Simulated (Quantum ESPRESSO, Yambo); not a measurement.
Two runs on Mg2Ge (Fm-3m).

The database entry behind the starting cell differs from later determinations by our own check (0.1 to 0.3 % short, probably kX units), so it need not match the best structure at ambient conditions.

```cif
data_structure
_symmetry_space_group_name_H-M 'P 1'
_symmetry_Int_Tables_number 1
_cell_length_a 4.5099
_cell_length_b 4.5099
_cell_length_c 4.5099
_cell_angle_alpha 60.000
_cell_angle_beta 60.000
_cell_angle_gamma 60.000
_cell_volume 64.86
loop_
_atom_site_label
_atom_site_type_symbol
_atom_site_fract_x
_atom_site_fract_y
_atom_site_fract_z
_atom_site_occupancy
Mg1 Mg 0.25000 0.25000 0.25000 1
Mg2 Mg 0.75000 0.75000 0.75000 1
Ge3 Ge 0.00000 0.00000 0.00000 1
```

The cell and positions come from the Crystallography Open Database and are kept as given unless a step says otherwise.

The first (Yambo, G0W0 on PBE, norm-conserving files, 4×4×4 mesh, 89 bands, screening to 115.6 eV, Godby-Needs plasmon pole) moved the gap on the mesh from 0.13 eV to 0.38 eV.

What gap does the second give (Yambo, evGW on PBE, norm-conserving files, 4×4×4 mesh, 89 bands, screening to 115.6 eV, Godby-Needs plasmon pole, carried to self-consistency)?

0.47 eV, that is +0.09 eV from the first. Updating W too weakens the screening and widens the gap further.

The 4×4×4 mesh is coarse for this cell, which bears on the long-range parts of exchange and screening.

The many-body steps are scalar-relativistic: spin-orbit coupling is not in them.

Measured cost of this study's runs, whether or not they are used above (PBE, Mg2Ge, 3 atoms, cutoff 116 Ry), all on 4 MPI ranks of Arm Neoverse V1, shared host:

| program | run | k-mesh | bands | screening cutoff | frequencies | runs | wall time |
| --- | --- | --- | --- | --- | --- | --- | --- |
| Quantum ESPRESSO's pw.x | SCF | 6×6×6 | – | – | – | 1 | 16 s |
| Quantum ESPRESSO's pw.x | states at fixed density | 4×4×4 | 89 | – | – | 1 | 11 s |

Each time is that of one step. Some steps read the files of earlier runs, which need not all be listed here.

[Paths, hosts, dates, memory and timing lines, banners, echoed tables and standing remarks are left out of the program output.]

[Logs are printed without paths, hosts, clocks, repeated set-up lines and the standing remarks that a program may print on its own settings, such as how far it seeks lower states.]

[Runs of the session that timed out or met a known fault of the program may be left out.]

[Hosts, paths, dates, database ids (printed as entryN), source tags and the programs' standing remarks are cut or masked in the printed files.]

[This study's Quantum ESPRESSO runs used version 7.5.]
